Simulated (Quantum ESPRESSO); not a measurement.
## BAs: band edges, effective masses and transport

Aim: where do the bands of BAs have their extrema, how heavy are electrons and holes, and what Seebeck coefficient follows?

Program: Quantum ESPRESSO 7.5. Level of theory: DFT LDA, scalar-relativistic, plane waves, GBRV ultrasoft pseudopotentials. Results are calculated unless marked as measured.

## Step 1: Set-up

It takes space group P6_3mc (No. 186, hexagonal). The conventional cell has a = 3.391 Å, b = 3.391 Å, c = 5.610 Å, α = 90.00°, β = 90.00°, γ = 120.00°. Nearest to B lie 4 As at 2.08 to 2.10 Å. As has 4 B at 2.08 to 2.10 Å nearest. Farther neighbours are not listed.

## Step 2: A first look on a coarse mesh

A coarse mesh with broad smearing shows cheaply whether there is a gap and how far the cell is from rest. The later settings follow from it.

Input file probe.in:

```
&CONTROL
  calculation = 'scf'
  prefix      = 'x'
  outdir      = './tmp'
  pseudo_dir  = './pseudo'
  tprnfor     = .true.
  tstress     = .true.
  verbosity   = 'high'
/
&SYSTEM
  ibrav       = 0
  nat         = 4
  ntyp        = 2
  ecutwfc     = 40.0
  ecutrho     = 240.0
  occupations = 'smearing'
  smearing    = 'gaussian'
  degauss     = 0.01
/
&ELECTRONS
  conv_thr         = 1.0d-07
  mixing_beta      = 0.7
  electron_maxstep = 100
/
ATOMIC_SPECIES
 B      10.8100  B.upf
 As     74.9216  As.upf
CELL_PARAMETERS angstrom
     3.390934006    0.000000000    0.000000000
    -1.695467003    2.936634992    0.000000000
     0.000000000    0.000000000    5.609546000
ATOMIC_POSITIONS crystal
 B      0.333333333   0.666666667   0.374676000
 B      0.666666667   0.333333333   0.874676000
 As     0.333333333   0.666666667   0.000323000
 As     0.666666667   0.333333333   0.500323000
K_POINTS automatic
 6 6 4 0 0 0
```

On the command line:

```console
OMP_NUM_THREADS=1 mpirun -n 4 pw.x -nk 4 -in probe.in > probe.out
```

The program printed:

```text
Program PWSCF v.7.5

     This program is part of the open-source Quantum ESPRESSO suite
     for quantum simulation of materials; please cite
         "P. Giannozzi et al., J. Phys.:Condens. Matter 21 395502 (2009);
         "P. Giannozzi et al., J. Phys.:Condens. Matter 29 465901 (2017);
         "P. Giannozzi et al., J. Chem. Phys. 152 154105 (2020);
     in publications or presentations arising from this work. More details at

     Message from routine setup:
     using ibrav=0 with symmetry is DISCOURAGED, use correct ibrav instead

     G-vector sticks info
     --------------------
     sticks:   dense  smooth     PW     G-vecs:    dense   smooth      PW
     Sum         673     451    139                23669    12853    2237

     Using Slab Decomposition

     bravais-lattice index     =            0
     lattice parameter (alat)  =       6.4079  a.u.
     unit-cell volume          =     376.9586 (a.u.)^3
     number of atoms/cell      =            4
     number of atomic types    =            2
     number of electrons       =        16.00
     number of Kohn-Sham states=           12
     kinetic-energy cutoff     =      40.0000  Ry
     charge density cutoff     =     240.0000  Ry
     scf convergence threshold =      1.0E-07
     mixing beta               =       0.7000
     number of iterations used =            8  plain     mixing
     Exchange-correlation= SLA  PZ   NOGX NOGC
                           (   1   1   0   0   0   0   0)

     celldm(1)=   6.407937  celldm(2)=   0.000000  celldm(3)=   0.000000
     celldm(4)=   0.000000  celldm(5)=   0.000000  celldm(6)=   0.000000

     crystal axes: (cart. coord. in units of alat)
               a(1) = (   1.000000   0.000000   0.000000 )
               a(2) = (  -0.500000   0.866025   0.000000 )
               a(3) = (   0.000000   0.000000   1.654278 )

     reciprocal axes: (cart. coord. in units 2 pi/alat)
               b(1) = (  1.000000  0.577350 -0.000000 )
               b(2) = (  0.000000  1.154701  0.000000 )
               b(3) = (  0.000000 -0.000000  0.604493 )

     PseudoPot. # 1 for B  read from file:
     ./pseudo/B.upf
     Pseudo is Ultrasoft + core correction, Zval =  3.0
     Using radial grid of  781 points,  4 beta functions with:
                l(1) =   0
                l(2) =   0
                l(3) =   1
                l(4) =   1
     Q(r) pseudized with  8 coefficients,  rinner =    1.100   1.100   1.100

     PseudoPot. # 2 for As read from file:
     ./pseudo/As.upf
     Pseudo is Ultrasoft + core correction, Zval =  5.0
     Using radial grid of  875 points,  6 beta functions with:
                l(1) =   0
                l(2) =   0
                l(3) =   1
                l(4) =   1
                l(5) =   2
                l(6) =   2
     Q(r) pseudized with  8 coefficients,  rinner =    1.300   1.300   1.300
                                                       1.300   1.300

     atomic species   valence    mass     pseudopotential
     B                 3.00    10.81000     B ( 1.00)
     As                5.00    74.92160     As( 1.00)

     12 Sym. Ops. (no inversion) found ( 6 have fractional translation)

                                    s                        frac. trans.

      isym =  1     identity

 cryst.   s( 1) = (     1          0          0      )
                  (     0          1          0      )
                  (     0          0          1      )

 cart.    s( 1) = (  1.0000000  0.0000000  0.0000000 )
                  (  0.0000000  1.0000000  0.0000000 )
                  (  0.0000000  0.0000000  1.0000000 )

      isym =  2     180 deg rotation - cart. axis [0,0,1]

 cryst.   s( 2) = (    -1          0          0      )    f =( -0.0000000 )
                  (     0         -1          0      )       ( -0.0000000 )
                  (     0          0          1      )       (  0.5000000 )

 cart.    s( 2) = ( -1.0000000  0.0000000  0.0000000 )    f =( -0.0000000 )
                  (  0.0000000 -1.0000000  0.0000000 )       ( -0.0000000 )
                  (  0.0000000  0.0000000  1.0000000 )       (  0.8271388 )

      isym =  3      60 deg rotation - cryst. axis [0,0,1]

 cryst.   s( 3) = (     1          1          0      )    f =(  0.0000000 )
                  (    -1          0          0      )       (  0.0000000 )
                  (     0          0          1      )       (  0.5000000 )

 cart.    s( 3) = (  0.5000000 -0.8660254  0.0000000 )    f =(  0.0000000 )
                  (  0.8660254  0.5000000  0.0000000 )       (  0.0000000 )
                  (  0.0000000  0.0000000  1.0000000 )       (  0.8271388 )

      isym =  4      60 deg rotation - cryst. axis [0,0,-1]

 cryst.   s( 4) = (     0         -1          0      )    f =(  0.0000000 )
                  (     1          1          0      )       ( -0.0000000 )
                  (     0          0          1      )       (  0.5000000 )

 cart.    s( 4) = (  0.5000000  0.8660254  0.0000000 )    f =(  0.0000000 )
                  ( -0.8660254  0.5000000  0.0000000 )       ( -0.0000000 )
                  (  0.0000000  0.0000000  1.0000000 )       (  0.8271388 )

      isym =  5     120 deg rotation - cryst. axis [0,0,1]

 cryst.   s( 5) = (     0          1          0      )
                  (    -1         -1          0      )
                  (     0          0          1      )

 cart.    s( 5) = ( -0.5000000 -0.8660254  0.0000000 )
                  (  0.8660254 -0.5000000  0.0000000 )
                  (  0.0000000  0.0000000  1.0000000 )

      isym =  6     120 deg rotation - cryst. axis [0,0,-1]

 cryst.   s( 6) = (    -1         -1          0      )
                  (     1          0          0      )
                  (     0          0          1      )

 cart.    s( 6) = ( -0.5000000  0.8660254  0.0000000 )
                  ( -0.8660254 -0.5000000  0.0000000 )
                  (  0.0000000  0.0000000  1.0000000 )

      isym =  7     inv. 180 deg rotation - cart. axis [0,1,0]

 cryst.   s( 7) = (     1          0          0      )    f =(  0.0000000 )
                  (    -1         -1          0      )       ( -0.0000000 )
                  (     0          0          1      )       (  0.5000000 )

 cart.    s( 7) = (  1.0000000  0.0000000  0.0000000 )    f =(  0.0000000 )
                  (  0.0000000 -1.0000000  0.0000000 )       ( -0.0000000 )
                  (  0.0000000  0.0000000  1.0000000 )       (  0.8271388 )

      isym =  8     inv. 180 deg rotation - cart. axis [1,0,0]

 cryst.   s( 8) = (    -1          0          0      )
[...]
occupation numbers
[...]
k = 0.0000-0.5774 0.0000 (  1594 PWs)   bands (ev):

[...]
occupation numbers
[...]
k = 0.0000-0.5774 0.1511 (  1612 PWs)   bands (ev):

[...]
occupation numbers
[...]
k = 0.0000-0.5774-0.3022 (  1616 PWs)   bands (ev):

[...]
occupation numbers
[...]
k = 0.1667 0.2887 0.0000 (  1617 PWs)   bands (ev):

[...]
occupation numbers
[...]
k = 0.1667 0.2887 0.1511 (  1614 PWs)   bands (ev):

[...]
occupation numbers
[...]
k = 0.1667 0.2887-0.3022 (  1618 PWs)   bands (ev):

[...]
occupation numbers
[...]
k = 0.1667 0.4811 0.0000 (  1602 PWs)   bands (ev):

[...]
occupation numbers
[...]
k = 0.1667 0.4811 0.1511 (  1602 PWs)   bands (ev):

[...]
occupation numbers
[...]
k = 0.1667 0.4811-0.3022 (  1604 PWs)   bands (ev):

    -3.9250  -3.9250   0.2376   0.2376   3.5464   3.5464   5.2348   5.2348
    10.8863  10.8863  12.6046  12.6046

     occupation numbers
     1.0000   1.0000   1.0000   1.0000   1.0000   1.0000   1.0000   1.0000
     0.0000   0.0000   0.0000   0.0000

          k = 0.3333 0.5774 0.0000 (  1608 PWs)   bands (ev):

    -3.5250  -3.5250   0.9266   0.9266   1.3510   3.5803   3.5803   3.8167
     9.6127  14.2439  14.2440  15.5989

     occupation numbers
     1.0000   1.0000   1.0000   1.0000   1.0000   1.0000   1.0000   1.0000
     0.0000   0.0000   0.0000   0.0000

          k = 0.3333 0.5774 0.1511 (  1614 PWs)   bands (ev):

    -3.4474  -3.4474   0.3591   0.3591   1.5983   3.2579   4.5450   4.5450
    10.6886  12.4061  12.4061  15.3640

     occupation numbers
     1.0000   1.0000   1.0000   1.0000   1.0000   1.0000   1.0000   1.0000
     0.0000   0.0000   0.0000   0.0000

          k = 0.3333 0.5774-0.3022 (  1614 PWs)   bands (ev):

    -3.3608  -3.3608  -0.0643  -0.0643   2.2991   2.2991   5.5263   5.5263
    10.9338  10.9338  13.1105  13.1105

     occupation numbers
     1.0000   1.0000   1.0000   1.0000   1.0000   1.0000   1.0000   1.0000
     0.0000   0.0000   0.0000   0.0000

     the Fermi energy is     8.8028 ev

!    total energy              =     -92.37737155 Ry
     estimated scf accuracy    <       0.00000002 Ry
     smearing contrib. (-TS)   =      -0.00000000 Ry
     internal energy E=F+TS    =     -92.37737155 Ry

     The total energy is F=E-TS. E is the sum of the following terms:
     one-electron contribution =      12.73322766 Ry
     hartree contribution      =       2.58594239 Ry
     xc contribution           =     -68.20272809 Ry
     ewald contribution        =     -39.49381350 Ry

     convergence has been achieved in   8 iterations

     Forces acting on atoms (cartesian axes, Ry/au):

     atom    1 type  1   force =    -0.00000000    0.00000000    0.00054872
     atom    2 type  1   force =     0.00000000    0.00000000    0.00054872
     atom    3 type  2   force =    -0.00000000   -0.00000000   -0.00054872
     atom    4 type  2   force =     0.00000000    0.00000000   -0.00054872
     The non-local contrib.  to forces
     atom    1 type  1   force =     0.00000000    0.00000000   -0.00027150
     atom    2 type  1   force =     0.00000000   -0.00000000   -0.00027150
     atom    3 type  2   force =    -0.00000000    0.00000000   -0.01589773
     atom    4 type  2   force =     0.00000000   -0.00000000   -0.01589773
     The ionic contribution  to forces
     atom    1 type  1   force =     0.00000001   -0.00000000   -0.07606297
     atom    2 type  1   force =    -0.00000001    0.00000000   -0.07606297
     atom    3 type  2   force =     0.00000001   -0.00000000    0.07606297
     atom    4 type  2   force =    -0.00000001    0.00000000    0.07606297
     The local contribution  to forces
     atom    1 type  1   force =     0.00000000   -0.00000000    0.07635664
     atom    2 type  1   force =    -0.00000001    0.00000000    0.07635664
     atom    3 type  2   force =     0.00000001   -0.00000001   -0.05802041
     atom    4 type  2   force =    -0.00000004    0.00000002   -0.05802040
     The core correction contribution to forces
[...]
The Hubbard contrib.    to forces
     atom    1 type  1   force =     0.00000000    0.00000000    0.00000000
     atom    2 type  1   force =     0.00000000    0.00000000    0.00000000
     atom    3 type  2   force =     0.00000000    0.00000000    0.00000000
     atom    4 type  2   force =     0.00000000    0.00000000    0.00000000
     The SCF correction term to forces
     atom    1 type  1   force =    -0.00000000    0.00000000   -0.00000074
     atom    2 type  1   force =     0.00000000   -0.00000000   -0.00000074
     atom    3 type  2   force =     0.00000000   -0.00000000    0.00000315
     atom    4 type  2   force =    -0.00000000    0.00000000    0.00000315

     Total force =     0.001097     Total SCF correction =     0.000005

     Computing stress (Cartesian axis) and pressure

          total   stress  (Ry/bohr**3)                   (kbar)     P=      -59.03
  -0.00040027   0.00000000   0.00000000          -58.88        0.00        0.00
   0.00000000  -0.00040027   0.00000000            0.00      -58.88        0.00
   0.00000000   0.00000000  -0.00040337            0.00        0.00      -59.34

     kinetic stress (kbar)   4208.28      0.00      0.00
                                0.00   4208.28      0.00
                                0.00      0.00   4200.80

     local   stress (kbar)   6672.51     -0.00     -0.00
                               -0.00   6672.51      0.00
                               -0.00      0.00   6498.04

     nonloc. stress (kbar)  -4097.79     -0.00      0.00
                               -0.00  -4097.79      0.00
                                0.00      0.00  -4076.79

     hartree stress (kbar)    314.65      0.00      0.00
                                0.00    314.65     -0.00
                                0.00     -0.00    379.84

     exc-cor stress (kbar)  20353.80      0.00      0.00
                                0.00  20353.80      0.00
                                0.00      0.00  20353.80

     corecor stress (kbar) -22342.42     -0.00      0.00
                               -0.00 -22342.42     -0.00
                                0.00     -0.00 -22338.72

     ewald   stress (kbar)  -5167.92      0.00     -0.00
                                0.00  -5167.92      0.00
                               -0.00      0.00  -5076.30

     hubbard stress (kbar)      0.00      0.00      0.00
                                0.00      0.00      0.00
                                0.00      0.00      0.00

     DFT-D   stress (kbar)      0.00      0.00      0.00
[...]
XDM     stress (kbar)      0.00      0.00      0.00
[...]
dft-nl  stress (kbar)      0.00      0.00      0.00
                                0.00      0.00      0.00
                                0.00      0.00      0.00

     TS-vdW  stress (kbar)      0.00      0.00      0.00
                                0.00      0.00      0.00
                                0.00      0.00      0.00

     MDB     stress (kbar)      0.00      0.00      0.00
                                0.00      0.00      0.00
                                0.00      0.00      0.00

     3D-RISM stress (kbar)      0.00      0.00      0.00
                                0.00      0.00      0.00
                                0.00      0.00      0.00

     Writing all to output data dir ./tmp/x.save/ :
     XML data file, charge density, pseudopotentials, collected wavefunctions

   JOB DONE.
```

Elapsed: 3.5 s, on 4 MPI ranks of Intel Xeon Platinum 8488C (Sapphire Rapids), shared host; peak memory 0.08 GiB; 13 s of CPU time.

A gap read on the k-mesh alone can miss the band edges.

Numbers from this step:

```yaml
free_energy: -1256.8582 eV
energy_per_atom: -314.2145 eV
volume_per_atom: 13.96 Å³
pressure: -5.903 GPa
gap_on_the_ground_state_mesh: 1.080 eV
```

The cell starts stretched (-5.9 GPa), and the mesh shows a gap of 1.08 eV.

(Part 1 of 5 ends here.)

[Launcher and loader lines and one remark on files are left out of these logs.]

[Logs are printed without paths, hosts, clocks, repeated set-up lines and the standing remarks that a program may print on its own settings, such as how far it seeks lower states.]

[Hosts, paths, dates, database ids (printed as entryN), source tags and the programs' standing remarks are cut or masked in the printed files.]
